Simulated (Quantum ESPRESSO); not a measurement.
# H (I4/mmm): converging a phonon run, part 4 of 8

Wanted: convergence of the phonon frequencies of H (I4/mmm).

Quantum ESPRESSO 7.5; DFT LDA, scalar-relativistic, plane waves, PseudoDojo norm-conserving pseudopotentials.

So far. Step 17 (Zone-centre response, cutoff 92 Ry): The highest optical mode lies at 4071.5 cm⁻¹, -0.3 from the run before, and the lowest at 215.3 cm⁻¹. Step 18 (The series together: ecutwfc): The loosest runs are far off; in its optical modes the run next to the reference lies 0.30 cm⁻¹ from it. The relaxed cell has a = 2.812, c = 3.857 Å (conventional setting).

## Step 22: Linear response at Γ, k mesh 3×3×3

It starts from a fresh copy of the ground state of step 21.

The input, ph.in:

```
phonons
&INPUTPH
  prefix = 'x'
  outdir = './tmp'
  fildyn = 's.dyn'
  tr2_ph = 1.0d-18
  epsil  = .true.
/
0.000000000000 0.000000000000 0.000000000000
```

Launch:

```bash
$ OMP_NUM_THREADS=1 mpirun -n 4 ph.x -nk 4 -in ph.in > ph.out
```

Output:

```text
[banners, grids, parts of the stress and lines that vanish by symmetry left out]
[banner, memory and clock lines left out]
Program PHONON v.7.5

[...]
Exchange-correlation= PW
                           (   1   4   0   0   0   0   0)
[...]
kinetic-energy cut-off    =      74.0000  Ry
     charge density cut-off    =     296.0000  Ry
     convergence threshold     =      1.0E-18
[...]
Exchange-correlation= PW
                           (   1   4   0   0   0   0   0)
[...]
q = (   0.0000000   0.0000000   0.0000000 )
     17 Sym.Ops. (with q -> -q+G )
     G cutoff =  205.4392  (   8871 G-vectors)     FFT grid: ( 30, 30, 30)
     number of k points=     6
[...]
Mode symmetry, D_4h(4/mmm) point group:
[...]
Dielectric constant
[...]
End of electric fields calculation
          Dielectric constant in cartesian axis
          (       1.789461068       0.000000000       0.000000000 )
[...]
atom    2  H     Mean Z*:        0.02294
      Ex  (        0.01982        0.00000       -0.00000 )
      Ey  (        0.00000        0.01982       -0.00000 )
      Ez  (       -0.00000       -0.00000        0.02916 )
          Effective charges Sum: Mean:        0.04587
[...]
Effective charges (d Force / dE) in cartesian axis with asr applied:
           atom    1  H     Mean Z*:        0.00000
[...]
atom    2  H     Mean Z*:       -0.00000
[...]
q = (    0.000000000   0.000000000   0.000000000 )
[...]
freq (    1) =       0.006805 [THz] =       0.226987 [cm-1]
     freq (    2) =       0.006805 [THz] =       0.226987 [cm-1]
     freq (    3) =       0.022843 [THz] =       0.761945 [cm-1]
     freq (    4) =       2.291475 [THz] =      76.435380 [cm-1]
     freq (    5) =       2.291475 [THz] =      76.435380 [cm-1]
     freq (    6) =     121.960872 [THz] =    4068.176784 [cm-1]
[...]
Mode symmetry, D_4h(4/mmm) point group:
     freq (   1-   2) =          0.2  [cm-1]   --> E_u  X_5' M_5'  I
     freq (   3-   3) =          0.8  [cm-1]   --> A_2u X_4' M_4'  I
     freq (   4-   5) =         76.4  [cm-1]   --> E_g  X_5  M_5   R
     freq (   6-   6) =       4068.2  [cm-1]   --> A_1g X_1  M_1   R
```

Run time: 2.7 s. Hardware: 4 MPI ranks of Arm Neoverse N1, shared host.

## Step 23: Ground state, k mesh 4×4×4

The input, scf.in:

```
&CONTROL
  calculation = 'scf'
  prefix      = 'x'
  outdir      = './tmp'
  pseudo_dir  = './pseudo'
  tprnfor     = .true.
  tstress     = .true.
/
&SYSTEM
  ibrav       = 0
  nat         = 2
  ntyp        = 1
  ecutwfc     = 74.0
  occupations = 'fixed'
  nbnd        = 3
/
&ELECTRONS
  conv_thr         = 1.0d-12
  mixing_beta      = 0.7
  electron_maxstep = 100
/
ATOMIC_SPECIES
 H       1.0080  H.upf
CELL_PARAMETERS angstrom
    -1.405886566    1.405886566    1.928668408
     1.405886566   -1.405886566    1.928668408
     1.405886566    1.405886566   -1.928668408
ATOMIC_POSITIONS crystal
 H      0.900180838   0.900180838   0.000000000
 H      0.099819162   0.099819162   0.000000000
K_POINTS automatic
 4 4 4 0 0 0
```

Launch:

```bash
$ OMP_NUM_THREADS=1 mpirun -n 4 pw.x -nk 4 -in scf.in > scf.out
```

Output:

```text
[banners, grids, parts of the stress and lines that vanish by symmetry left out]
[banner, memory and clock lines left out]
Program PWSCF v.7.5

[...]
kinetic-energy cutoff     =      74.0000  Ry
     charge density cutoff     =     296.0000  Ry
     scf convergence threshold =      1.0E-12
[...]
Exchange-correlation= SLA  PW   NOGX NOGC
                           (   1   4   0   0   0   0   0)
[...]
16 Sym. Ops., with inversion, found
[...]
number of k points=    13
[...]
End of self-consistent calculation
[...]
highest occupied, lowest unoccupied level (ev):    -6.1158    1.0683
!    total energy              =      -2.28345088 Ry
[...]
convergence has been achieved in   7 iterations
[...]
atom    1 type  1   force =    -0.00000000   -0.00000000    0.00003770
     atom    2 type  1   force =     0.00000000    0.00000000   -0.00003770
     Total force =     0.000053     Total SCF correction =     0.000000
[...]
total   stress  (Ry/bohr**3)                   (kbar)     P=       -0.25
[...]
XML data file, charge density, pseudopotentials, collected wavefunctions
```

It took 1.1 s on 4 MPI ranks.

## Step 24: Zone-centre response, k mesh 4×4×4

It starts from a fresh copy of the ground state of step 23.

ph.in is that of step 22.

Launch:

```bash
$ OMP_NUM_THREADS=1 mpirun -n 4 ph.x -nk 4 -in ph.in > ph.out
```

Output:

```text
[banners, grids, parts of the stress and lines that vanish by symmetry left out]
[banner, memory and clock lines left out]
Program PHONON v.7.5

[...]
Exchange-correlation= PW
                           (   1   4   0   0   0   0   0)
[...]
kinetic-energy cut-off    =      74.0000  Ry
     charge density cut-off    =     296.0000  Ry
     convergence threshold     =      1.0E-18
[...]
Exchange-correlation= PW
                           (   1   4   0   0   0   0   0)
[...]
q = (   0.0000000   0.0000000   0.0000000 )
     17 Sym.Ops. (with q -> -q+G )
     G cutoff =  205.4392  (   8871 G-vectors)     FFT grid: ( 30, 30, 30)
     number of k points=    13
[...]
Mode symmetry, D_4h(4/mmm) point group:
[...]
Dielectric constant
[...]
End of electric fields calculation
          Dielectric constant in cartesian axis
          (       1.886835437      -0.000000000       0.000000000 )
[...]
atom    2  H     Mean Z*:       -0.00163
      Ex  (       -0.00119        0.00000        0.00000 )
      Ey  (        0.00000       -0.00119       -0.00000 )
      Ez  (       -0.00000       -0.00000       -0.00249 )
          Effective charges Sum: Mean:       -0.00325
[...]
Effective charges (d Force / dE) in cartesian axis with asr applied:
           atom    1  H     Mean Z*:        0.00000
[...]
atom    2  H     Mean Z*:       -0.00000
[...]
q = (    0.000000000   0.000000000   0.000000000 )
[...]
freq (    1) =      -0.055638 [THz] =      -1.855893 [cm-1]
     freq (    2) =      -0.055638 [THz] =      -1.855893 [cm-1]
     freq (    3) =      -0.024324 [THz] =      -0.811355 [cm-1]
     freq (    4) =       6.564086 [THz] =     218.954354 [cm-1]
     freq (    5) =       6.564086 [THz] =     218.954354 [cm-1]
     freq (    6) =     122.063096 [THz] =    4071.586631 [cm-1]
[...]
Mode symmetry, D_4h(4/mmm) point group:
     freq (   1-   2) =         -1.9  [cm-1]   --> E_u  X_5' M_5'  I
     freq (   3-   3) =         -0.8  [cm-1]   --> A_2u X_4' M_4'  I
     freq (   4-   5) =        219.0  [cm-1]   --> E_g  X_5  M_5   R
     freq (   6-   6) =       4071.6  [cm-1]   --> A_1g X_1  M_1   R
```

Wall time 3.5 s (4 MPI ranks).

## Step 25: Self-consistent run for the response, k mesh 6×6×6

scf.in: that of step 23 with these lines changed.

```diff
@@ -31,2 +31,2 @@
 K_POINTS automatic
- 4 4 4 0 0 0
+ 6 6 6 0 0 0
```

Launch:

```bash
$ OMP_NUM_THREADS=1 mpirun -n 4 pw.x -nk 4 -in scf.in > scf.out
```

Output:

```text
[banners, grids, parts of the stress and lines that vanish by symmetry left out]
[banner, memory and clock lines left out]
Program PWSCF v.7.5

[...]
kinetic-energy cutoff     =      74.0000  Ry
     charge density cutoff     =     296.0000  Ry
     scf convergence threshold =      1.0E-12
[...]
Exchange-correlation= SLA  PW   NOGX NOGC
                           (   1   4   0   0   0   0   0)
[...]
16 Sym. Ops., with inversion, found
[...]
number of k points=    30
[...]
End of self-consistent calculation
[...]
highest occupied, lowest unoccupied level (ev):    -6.1159    1.0682
!    total energy              =      -2.28349451 Ry
[...]
convergence has been achieved in   7 iterations
[...]
atom    1 type  1   force =     0.00000000    0.00000000   -0.00001178
     atom    2 type  1   force =    -0.00000000   -0.00000000    0.00001178
     Total force =     0.000017     Total SCF correction =     0.000000
[...]
total   stress  (Ry/bohr**3)                   (kbar)     P=       -0.30
[...]
XML data file, charge density, pseudopotentials, collected wavefunctions
```

It took 1.4 s on 4 MPI ranks.

## Step 26: Linear response at Γ, k mesh 6×6×6

It starts from a fresh copy of the ground state of step 25.

ph.in is that of step 24.

Launch:

```bash
$ OMP_NUM_THREADS=1 mpirun -n 4 ph.x -nk 4 -in ph.in > ph.out
```

Output:

```text
[banners, grids, parts of the stress and lines that vanish by symmetry left out]
[banner, memory and clock lines left out]
Program PHONON v.7.5

[...]
Exchange-correlation= PW
                           (   1   4   0   0   0   0   0)
[...]
kinetic-energy cut-off    =      74.0000  Ry
     charge density cut-off    =     296.0000  Ry
     convergence threshold     =      1.0E-18
[...]
Exchange-correlation= PW
                           (   1   4   0   0   0   0   0)
[...]
q = (   0.0000000   0.0000000   0.0000000 )
     17 Sym.Ops. (with q -> -q+G )
     G cutoff =  205.4392  (   8871 G-vectors)     FFT grid: ( 30, 30, 30)
     number of k points=    30
[...]
Mode symmetry, D_4h(4/mmm) point group:
[...]
Dielectric constant
[...]
End of electric fields calculation
          Dielectric constant in cartesian axis
          (       1.877423872      -0.000000000      -0.000000000 )
[...]
atom    2  H     Mean Z*:        0.00007
      Ex  (        0.00006        0.00000        0.00000 )
      Ey  (        0.00000        0.00006        0.00000 )
      Ez  (        0.00000        0.00000        0.00010 )
          Effective charges Sum: Mean:        0.00015
[...]
Effective charges (d Force / dE) in cartesian axis with asr applied:
           atom    1  H     Mean Z*:        0.00000
[...]
atom    2  H     Mean Z*:       -0.00000
[...]
q = (    0.000000000   0.000000000   0.000000000 )
[...]
freq (    1) =      -0.024810 [THz] =      -0.827565 [cm-1]
     freq (    2) =      -0.024810 [THz] =      -0.827565 [cm-1]
     freq (    3) =       0.024641 [THz] =       0.821925 [cm-1]
     freq (    4) =       6.443594 [THz] =     214.935170 [cm-1]
     freq (    5) =       6.443594 [THz] =     214.935170 [cm-1]
     freq (    6) =     122.069603 [THz] =    4071.803669 [cm-1]
[...]
Mode symmetry, D_4h(4/mmm) point group:
     freq (   1-   2) =         -0.8  [cm-1]   --> E_u  X_5' M_5'  I
     freq (   3-   3) =          0.8  [cm-1]   --> A_2u X_4' M_4'  I
     freq (   4-   5) =        214.9  [cm-1]   --> E_g  X_5  M_5   R
     freq (   6-   6) =       4071.8  [cm-1]   --> A_1g X_1  M_1   R
```

Run time: 5.5 s. Hardware: 4 MPI ranks.

## Step 27: Ground state, k mesh 8×8×8

scf.in: that of step 25 with these lines changed.

```diff
@@ -31,2 +31,2 @@
 K_POINTS automatic
- 6 6 6 0 0 0
+ 8 8 8 0 0 0
```

Launch:

```bash
$ OMP_NUM_THREADS=1 mpirun -n 4 pw.x -nk 4 -in scf.in > scf.out
```

Output:

```text
[banners, grids, parts of the stress and lines that vanish by symmetry left out]
[banner, memory and clock lines left out]
Program PWSCF v.7.5

[...]
kinetic-energy cutoff     =      74.0000  Ry
     charge density cutoff     =     296.0000  Ry
     scf convergence threshold =      1.0E-12
[...]
Exchange-correlation= SLA  PW   NOGX NOGC
                           (   1   4   0   0   0   0   0)
[...]
16 Sym. Ops., with inversion, found
[...]
number of k points=    59
[...]
End of self-consistent calculation
[...]
highest occupied, lowest unoccupied level (ev):    -6.1158    1.0683
!    total energy              =      -2.28349379 Ry
[...]
convergence has been achieved in   7 iterations
[...]
atom    1 type  1   force =     0.00000000    0.00000000   -0.00000723
     atom    2 type  1   force =    -0.00000000   -0.00000000    0.00000723
     Total force =     0.000010     Total SCF correction =     0.000000
[...]
total   stress  (Ry/bohr**3)                   (kbar)     P=       -0.30
[...]
XML data file, charge density, pseudopotentials, collected wavefunctions
```

Elapsed: 1.9 s, on 4 MPI ranks; 7.3 s of CPU time.

## Step 28: Linear response at Γ, k mesh 8×8×8

It starts from a fresh copy of the ground state of step 27.

ph.in is that of step 26.

Launch:

```bash
$ OMP_NUM_THREADS=1 mpirun -n 4 ph.x -nk 4 -in ph.in > ph.out
```

Output:

```text
[banners, grids, parts of the stress and lines that vanish by symmetry left out]
[banner, memory and clock lines left out]
Program PHONON v.7.5

[...]
Exchange-correlation= PW
                           (   1   4   0   0   0   0   0)
[...]
kinetic-energy cut-off    =      74.0000  Ry
     charge density cut-off    =     296.0000  Ry
     convergence threshold     =      1.0E-18
[...]
Exchange-correlation= PW
                           (   1   4   0   0   0   0   0)
[...]
q = (   0.0000000   0.0000000   0.0000000 )
     17 Sym.Ops. (with q -> -q+G )
     G cutoff =  205.4392  (   8871 G-vectors)     FFT grid: ( 30, 30, 30)
     number of k points=    59
[...]
Mode symmetry, D_4h(4/mmm) point group:
[...]
Dielectric constant
[...]
End of electric fields calculation
          Dielectric constant in cartesian axis
          (       1.877749268       0.000000000      -0.000000000 )
[...]
atom    2  H     Mean Z*:        0.00001
      Ex  (        0.00002        0.00000        0.00000 )
      Ey  (        0.00000        0.00002        0.00000 )
      Ez  (        0.00000        0.00000        0.00001 )
          Effective charges Sum: Mean:        0.00003
[...]
Effective charges (d Force / dE) in cartesian axis with asr applied:
           atom    1  H     Mean Z*:       -0.00000
[...]
atom    2  H     Mean Z*:        0.00000
[...]
q = (    0.000000000   0.000000000   0.000000000 )
[...]
freq (    1) =       0.030454 [THz] =       1.015832 [cm-1]
     freq (    2) =       0.030454 [THz] =       1.015832 [cm-1]
     freq (    3) =       0.037086 [THz] =       1.237046 [cm-1]
     freq (    4) =       6.446445 [THz] =     215.030244 [cm-1]
     freq (    5) =       6.446445 [THz] =     215.030244 [cm-1]
     freq (    6) =     122.070768 [THz] =    4071.842525 [cm-1]
[...]
Mode symmetry, D_4h(4/mmm) point group:
     freq (   1-   2) =          1.0  [cm-1]   --> E_u  X_5' M_5'  I
     freq (   3-   3) =          1.2  [cm-1]   --> A_2u X_4' M_4'  I
     freq (   4-   5) =        215.0  [cm-1]   --> E_g  X_5  M_5   R
     freq (   6-   6) =       4071.8  [cm-1]   --> A_1g X_1  M_1   R
```

Run time: 9.6 s. Hardware: 4 MPI ranks; 38 s of CPU time.

## Step 29: Zone-centre response, k mesh 12×12×12

It starts from a fresh copy of the ground state of step 4.

ph.in is that of step 28.

Output:

```text
[banners, grids, parts of the stress and lines that vanish by symmetry left out]
[banner, memory and clock lines left out]
Program PHONON v.7.5

[...]
Exchange-correlation= PW
                           (   1   4   0   0   0   0   0)
[...]
kinetic-energy cut-off    =      74.0000  Ry
     charge density cut-off    =     296.0000  Ry
     convergence threshold     =      1.0E-18
[...]
Exchange-correlation= PW
                           (   1   4   0   0   0   0   0)
[...]
q = (   0.0000000   0.0000000   0.0000000 )
     17 Sym.Ops. (with q -> -q+G )
     G cutoff =  205.4392  (   8871 G-vectors)     FFT grid: ( 30, 30, 30)
     number of k points=   163
[...]
Mode symmetry, D_4h(4/mmm) point group:
[...]
Dielectric constant
[...]
End of electric fields calculation
          Dielectric constant in cartesian axis
          (       1.877751004       0.000000000       0.000000000 )
[...]
atom    2  H     Mean Z*:        0.00002
      Ex  (        0.00002       -0.00000       -0.00000 )
      Ey  (       -0.00000        0.00002       -0.00000 )
      Ez  (        0.00000        0.00000        0.00001 )
          Effective charges Sum: Mean:        0.00003
[...]
Effective charges (d Force / dE) in cartesian axis with asr applied:
           atom    1  H     Mean Z*:        0.00000
[...]
atom    2  H     Mean Z*:       -0.00000
[...]
q = (    0.000000000   0.000000000   0.000000000 )
[...]
freq (    1) =      -0.022659 [THz] =      -0.755837 [cm-1]
     freq (    2) =      -0.022659 [THz] =      -0.755837 [cm-1]
     freq (    3) =       0.019240 [THz] =       0.641786 [cm-1]
     freq (    4) =       6.448842 [THz] =     215.110229 [cm-1]
     freq (    5) =       6.448842 [THz] =     215.110229 [cm-1]
     freq (    6) =     122.070774 [THz] =    4071.842743 [cm-1]
[...]
Mode symmetry, D_4h(4/mmm) point group:
     freq (   1-   2) =         -0.8  [cm-1]   --> E_u  X_5' M_5'  I
     freq (   3-   3) =          0.6  [cm-1]   --> A_2u X_4' M_4'  I
     freq (   4-   5) =        215.1  [cm-1]   --> E_g  X_5  M_5   R
     freq (   6-   6) =       4071.8  [cm-1]   --> A_1g X_1  M_1   R
```

Elapsed: 23 s, on 4 MPI ranks; 90 s of CPU time.

The highest optical mode lies at 4071.8 cm⁻¹, +0.0 from the run before, and the lowest at 215.1 cm⁻¹.

## Step 30: Ground state, k mesh 16×16×16

scf.in: that of step 27 with these lines changed.

```diff
@@ -31,2 +31,2 @@
 K_POINTS automatic
- 8 8 8 0 0 0
+ 16 16 16 0 0 0
```

Launch:

```bash
$ OMP_NUM_THREADS=1 mpirun -n 4 pw.x -nk 4 -in scf.in > scf.out
```

Output:

```text
[banners, grids, parts of the stress and lines that vanish by symmetry left out]
[banner, memory and clock lines left out]
Program PWSCF v.7.5

[...]
kinetic-energy cutoff     =      74.0000  Ry
     charge density cutoff     =     296.0000  Ry
     scf convergence threshold =      1.0E-12
[...]
Exchange-correlation= SLA  PW   NOGX NOGC
                           (   1   4   0   0   0   0   0)
[...]
16 Sym. Ops., with inversion, found
[...]
number of k points=   349
[...]
End of self-consistent calculation
[...]
highest occupied, lowest unoccupied level (ev):    -6.1158    1.0683
!    total energy              =      -2.28349384 Ry
[...]
convergence has been achieved in   7 iterations
[...]
atom    1 type  1   force =     0.00000000    0.00000000   -0.00000736
     atom    2 type  1   force =    -0.00000000   -0.00000000    0.00000736
     Total force =     0.000010     Total SCF correction =     0.000000
[...]
total   stress  (Ry/bohr**3)                   (kbar)     P=       -0.30
[...]
XML data file, charge density, pseudopotentials, collected wavefunctions
```

Run time: 7.3 s. Hardware: 4 MPI ranks; 29 s of CPU time.

## Step 31: Linear response at Γ, k mesh 16×16×16

It starts from a fresh copy of the ground state of step 30.

ph.in is that of step 29.

Launch:

```bash
$ OMP_NUM_THREADS=1 mpirun -n 4 ph.x -nk 4 -in ph.in > ph.out
```

Output:

```text
[banners, grids, parts of the stress and lines that vanish by symmetry left out]
[banner, memory and clock lines left out]
Program PHONON v.7.5

[...]
Exchange-correlation= PW
                           (   1   4   0   0   0   0   0)
[...]
kinetic-energy cut-off    =      74.0000  Ry
     charge density cut-off    =     296.0000  Ry
     convergence threshold     =      1.0E-18
[...]
Exchange-correlation= PW
                           (   1   4   0   0   0   0   0)
[...]
q = (   0.0000000   0.0000000   0.0000000 )
     17 Sym.Ops. (with q -> -q+G )
     G cutoff =  205.4392  (   8871 G-vectors)     FFT grid: ( 30, 30, 30)
     number of k points=   349
[...]
Mode symmetry, D_4h(4/mmm) point group:
[...]
Dielectric constant
[...]
End of electric fields calculation
          Dielectric constant in cartesian axis
          (       1.877750867      -0.000000000       0.000000000 )
[...]
atom    2  H     Mean Z*:        0.00002
      Ex  (        0.00002       -0.00000       -0.00000 )
      Ey  (       -0.00000        0.00002       -0.00000 )
      Ez  (       -0.00000       -0.00000        0.00001 )
          Effective charges Sum: Mean:        0.00003
[...]
Effective charges (d Force / dE) in cartesian axis with asr applied:
           atom    1  H     Mean Z*:        0.00000
[...]
atom    2  H     Mean Z*:       -0.00000
[...]
q = (    0.000000000   0.000000000   0.000000000 )
[...]
freq (    1) =       0.018982 [THz] =       0.633165 [cm-1]
     freq (    2) =       0.018982 [THz] =       0.633165 [cm-1]
     freq (    3) =       0.030273 [THz] =       1.009800 [cm-1]
     freq (    4) =       6.449077 [THz] =     215.118039 [cm-1]
     freq (    5) =       6.449077 [THz] =     215.118039 [cm-1]
     freq (    6) =     122.070754 [THz] =    4071.842054 [cm-1]
[...]
Mode symmetry, D_4h(4/mmm) point group:
     freq (   1-   2) =          0.6  [cm-1]   --> E_u  X_5' M_5'  I
     freq (   3-   3) =          1.0  [cm-1]   --> A_2u X_4' M_4'  I
     freq (   4-   5) =        215.1  [cm-1]   --> E_g  X_5  M_5   R
     freq (   6-   6) =       4071.8  [cm-1]   --> A_1g X_1  M_1   R
```

Wall time 48 s (4 MPI ranks).

The highest optical mode lies at 4071.8 cm⁻¹, +0.0 from the run before, and the lowest at 215.1 cm⁻¹.

## Step 32: The series together: k divisions

No sum rule. Series, by row:

```csv
k divisions (longest),mode 1 (cm⁻¹),mode 2 (cm⁻¹),mode 3 (cm⁻¹),mode 4 (cm⁻¹),mode 5 (cm⁻¹),mode 6 (cm⁻¹),mean ε∞,pressure (GPa),CPU time (s)
2,-1.67,-1.67,-1.31,837.6,837.6,4160,2.893,6.14,11.8
3,0.23,0.23,0.76,76.44,76.44,4068,1.909,-0.32,13.7
4,-1.86,-1.86,-0.81,218.9,218.9,4072,2.027,-0.03,17.8
6,-0.83,-0.83,0.82,214.9,214.9,4072,2.014,-0.03,26.8
8,1.02,1.02,1.24,215,215,4072,2.015,-0.03,45.5
12,-0.76,-0.76,0.64,215.1,215.1,4072,2.015,-0.03,105.2
16,0.63,0.63,1.01,215.1,215.1,4072,2.015,-0.03,220
```

Shifts of the modes along the series. Frequency less that of the tightest run against k divisions:

```csv
k divisions,optical mode 1 (cm⁻¹),optical mode 3 (cm⁻¹)
2.00,622,88.2
3.00,-139,-3.66
4.00,3.83,-0.25
6.00,-0.18,-0.04
8.00,-0.09,0
12.00,-0.01,0
16.00,0,0
```

The loosest runs are far off; in its optical modes the run next to the reference lies 0.01 cm⁻¹ from it.

(Part 4 of 8 ends here.)

[Host names and launcher messages were left out of these logs when they were recorded.]

[Logs are printed without paths, hosts, clocks, repeated set-up lines and the standing remarks that a program may print on its own settings, such as how far it seeks lower states.]

[Hosts, paths, dates, database ids (printed as entryN), source tags and the programs' standing remarks are cut or masked in the printed files.]
